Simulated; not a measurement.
# FePt (P4/mmm): anisotropy constant, anisotropy field and spin-wave gap from computed energies

## Problem

The tetragonal, chemically ordered phase of FePt is used in magnetic recording because its moments are held strongly along the main axis. That keeps small grains stable, but it also makes them hard to write. A write head supplies roughly one or two tesla.

The data below come from a spin-polarised LDA calculation with parallel moments. The cell is the measured one, not relaxed; the starting structure was taken from the Crystallography Open Database. Spin-orbit coupling was added by the force theorem: the change in energy is taken from the band energies, without a new self-consistent density for each direction of the moment. The angle $\theta$ is measured from the main axis.

| quantity | symbol | value | unit | origin |
| --- | --- | --- | --- | --- |
| energy per cell with the magnetisation in the basal plane (azimuth 0° from Cartesian x) less that along the main axis | $\Delta E_{90}$ | 2.474 | meV | computed [1] |
| spin moment per cell | $M$ | 3.219 | μB | computed [2] |
| cell volume | $V$ | 27.59 | Å³ | from the cell |
| computed energy per cell at 45° from the main axis | $\Delta E_{45}^{DFT}$ | 1.229 | meV | computed [1] |
| energy in the basal plane at azimuth 45°, which shows the in-plane anisotropy | $\Delta E_{90}'$ | 2.499 | meV | computed [1] |

[1] Computed: unnamed code, LDA, k mesh 12×12×10 (8×8×6 for the response sums), smearing 0.1 eV, spin-orbit coupling by the force theorem (second variation).

[2] Computed: unnamed code, LDA, k mesh 12×12×10 (8×8×6 for the response sums), smearing 0.1 eV.

Constants: $e$ = 1.6022×10⁻¹⁹ C; $\mu_B$ = 9.2740×10⁻²⁴ J/T; $\mu_0$ = 1.2566×10⁻⁶ N/A²; $\mu_B$ = 5.7884×10⁻⁵ eV/T; 4.1357 meV per THz.

1. Find the anisotropy constant $K$, and predict the energy at $\theta=45^\circ$ from the energy in the basal plane.
2. Find the field that turns the magnetisation fully into the basal plane. Can a write head reverse the moment at low temperature by uniform rotation, with its field along the axis?
3. Find the energy and frequency of the uniform precession in zero field.
4. What fourth-order term do the computed energies imply, and how does it alter the answers to parts 2 and 3?

## Solution

### Anisotropy constant and the sin² law

Reversing all moments leaves the energy unchanged, so only even powers of the direction of magnetisation appear. At second order in spin-orbit coupling the energy is a quadratic form in that direction. A fourfold axis makes this form isotropic in the plane, which leaves $K\sin^2\theta$. The next order adds a $\sin^4\theta$ term, dropped for now. Then

$$K=\frac{\Delta E_{90}}{V}=\frac{2.474\times10^{-3}\times1.6022\times10^{-19}\ \mathrm{J}}{27.59\times10^{-30}\ \mathrm{m^3}}=\frac{3.964\times10^{-22}}{2.759\times10^{-29}}\ \mathrm{J/m^3}=14.37\ \mathrm{MJ/m^3}.$$

The positive sign makes the main axis the easy one. Since $\sin^2 45^\circ=1/2$,

$$\Delta E_{45}=\frac{2.474}{2}\ \mathrm{meV}=1.237\ \mathrm{meV}.$$

### The field that turns the moment

The saturation magnetisation, from the spin moment alone, is

$$M_s=\frac{M\mu_B}{V}=\frac{3.219\times9.2740\times10^{-24}\ \mathrm{J/T}}{27.59\times10^{-30}\ \mathrm{m^3}}=1.082\ \mathrm{MA/m}.$$

With a field $B$ across the axis, the energy density $K\sin^2\theta-M_sB\sin\theta$ is least at $\sin\theta=M_sB/2K$. This reaches one at

$$B_K=\frac{2K}{M_s}=\frac{2\times14.37}{1.082}\ \mathrm{T}=26.6\ \mathrm{T}.$$

The same field governs uniform reversal. If $B$ opposes the moment along the axis, a small tilt changes the energy density by $(K-M_sB/2)\theta^2$, which turns negative at $B=B_K$. A write head falls short by more than a factor of ten. A tilted field or non-uniform reversal needs less, but heating the medium during writing is the practical way out.

The shape of the sample matters little. For a thin plate magnetised along its normal, the demagnetising field is

$$\mu_0M_s=1.2566\times10^{-6}\times1.082\times10^{6}\ \mathrm{T}=1.36\ \mathrm{T},$$

which lowers the in-plane saturation field from 26.6 T to about 25 T.

### The spin-wave gap

For small tilts, $K\theta^2$ equals the energy $M_sB_K\theta^2/2$ of a moment in a field $B_K$ along the axis. The moments therefore precess together as if in that field. With $g=2$ and shape effects left out,

$$\Delta=g\mu_BB_K=2\times5.7884\times10^{-5}\times10^{3}\times26.6\ \mathrm{meV}=3.08\ \mathrm{meV},$$

$$\nu=\frac{\Delta}{h}=\frac{3.08}{4.1357}\times10^3\ \mathrm{GHz}=745\ \mathrm{GHz}.$$

### The fourth-order term

With $E=K_1\sin^2\theta+K_2\sin^4\theta$, the energies per cell are $(K_1+K_2)V$ at $90^\circ$ and $(K_1/2+K_2/4)V$ at $45^\circ$. Solving for the two terms gives

$$K_2V=2\Delta E_{90}-4\Delta E_{45}^{DFT}=(2\times2.474-4\times1.229)\ \mathrm{meV}=0.032\ \mathrm{meV},$$

$$K_1V=(2.474-0.032)\ \mathrm{meV}=2.44\ \mathrm{meV}.$$

Rounding of the two energies alone leaves $K_2V$ uncertain by up to 0.003 meV.

The gap and the reversal field along the axis depend on the curvature at $\theta=0$, hence on $2K_1/M_s$, and both fall by about 1 %. Saturation across the axis requires $(2K_1+4K_2)/M_s$, which is about 1 % above $B_K$.

This $K_2$ belongs to azimuth $0^\circ$. At azimuth $45^\circ$ the basal-plane energy is higher by $2.499-2.474=0.025$ meV. Fourfold symmetry forbids such a difference at second order, so it belongs to the fourth-order term, which becomes $0.032+0.025=0.057$ meV in that direction. The departure from the sin² law there would be nearly twice as large, though still small.

| quantity | estimate | reference | unit | estimate less reference |
| --- | --- | --- | --- | --- |
| energy per cell at 45° from the main axis, azimuth 0° | 1.237 | 1.229 (a) | meV | +0.0080 (+0.7 %) |
| energy per cell, basal plane less main axis | 2.474 | 2.928 (b) | meV | −0.454 (−15.5 %) |

(a) Full calculation, as in [1].

(b) Second calculation, same functional: the same with tetrahedron integration in place of smearing.

### How far the numbers can be trusted

The sin² law overestimates the computed energy at $45^\circ$ by 0.7 %. The excess is $K_2V/4$, so its positive sign goes with a positive $K_2$ in the smeared calculation. Spin-orbit coupling in platinum is strong, but it remains small beside the width of the d bands, which is a likely reason why the higher orders are weak.

The size of the anisotropy is much less certain than its angular form. Replacing smearing by tetrahedron integration raises $\Delta E_{90}$ from 2.474 to 2.928 meV with the same functional. $K$, $B_K$ and $\Delta$ are all proportional to this energy, so each would rise by nearly a fifth. The angular test is better protected: on a mesh with fourfold symmetry, an error in the second-order term still follows $\sin^2\theta$. The small fourth-order term has no such protection. With tetrahedron integration it changes sign and becomes several times larger, so neither its sign nor its size is settled, though it remains only a few per cent of the anisotropy energy. The corrections of about 1 % found in part 4 therefore hold for the smeared calculation alone.

Other inputs matter less. The volume cancels from $B_K=2\Delta E_{90}/(M\mu_B)$, and the orbital moment, which the full calculation finds parallel to the spin, would lower $B_K$ by about 4 % if it were included in $M$.

Measured anisotropy constants of FePt are known to lie well below LDA values. Two causes act in that direction: incomplete chemical order, and thermal motion of the moments. The second is to be expected at room temperature, where the thermal energy, roughly 25 meV, far exceeds the gap. The functional may also contribute. A lower anisotropy of this kind would still leave the low-temperature reversal field beyond a write head.

### The next calculation

The next step is tetrahedron integration on successively denser meshes, with the smeared result followed to smaller widths until the two agree. If the present tetrahedron value holds, this will raise $K$, $B_K$ and the gap, and so widen the distance from experiment. A calculation with thermally disordered moments should then lower all three.

Cost of the run (SCF and magnetic anisotropy, from a saved state, LDA, spin-polarised, FePt, 2 atoms, k-mesh 12×12×10, cutoff 420 eV): 9.2 s of wall time on 4 threads of Arm Neoverse V1, shared host. The earlier runs whose files it reads are not counted.
